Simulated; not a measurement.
InSe (R3m), computed twice by G0W0.

```cif
data_structure
_symmetry_space_group_name_H-M 'P 1'
_symmetry_Int_Tables_number 1
_cell_length_a 8.6314
_cell_length_b 8.6314
_cell_length_c 8.6314
_cell_angle_alpha 26.796
_cell_angle_beta 26.796
_cell_angle_gamma 26.796
_cell_volume 115.24
loop_
_atom_site_label
_atom_site_type_symbol
_atom_site_fract_x
_atom_site_fract_y
_atom_site_fract_z
_atom_site_occupancy
In1 In 0.00000 0.00000 0.00000 1
In2 In 0.11220 0.11220 0.11220 1
Se3 Se 0.61550 0.61550 0.61550 1
Se4 Se 0.83000 0.83000 0.83000 1
```

The cell and positions come from the Crystallography Open Database and are kept as given unless a step says otherwise. PAW set soft_2, made with PBE.

The first (start r2SCAN, 4×4×4 mesh, 343 empty bands, screening to 120 eV, plasmon pole; 1 × NVIDIA H100 80GB HBM3 (shared by 6 runs) with 3 threads of AMD EPYC 7R13 (Zen 3), shared host) gave, on its mesh: starting gap 0.81 eV, G0W0 gap 1.34 eV, RPA ε∞ (mean) 9.50, 80 s.

The second changes start from r2SCAN to LDA and frequency model from plasmon pole to contour deformation. What does it give?

It gave: starting gap 0.17 eV, G0W0 gap 0.76 eV, RPA ε∞ (mean) 211.24, 45 s. The G0W0 gap moves by −0.58 eV, −0.64 eV from the start and +0.07 eV from the correction. Σc changes by −0.28 eV at the valence top and +0.06 eV at the conduction bottom, and Σx − Vxc between them by −0.27 eV.

Limits: not at the basis limit; screening runs away on this mesh; no spin-orbit coupling.

[Paths, hosts, dates, memory and timing lines, banners, echoed tables and standing remarks are left out of the program output.]

[Logs are printed without paths, hosts, clocks, repeated set-up lines and the standing remarks that a program may print on its own settings, such as how far it seeks lower states.]

[Runs of the session that timed out or met a known fault of the program may be left out.]

[Cells called generated may have been cut or substituted from an entry of the Crystallography Open Database or the Materials Project.]

[Hosts, paths, dates, database ids (printed as entryN), source tags and the programs' standing remarks are cut or masked in the printed files.]
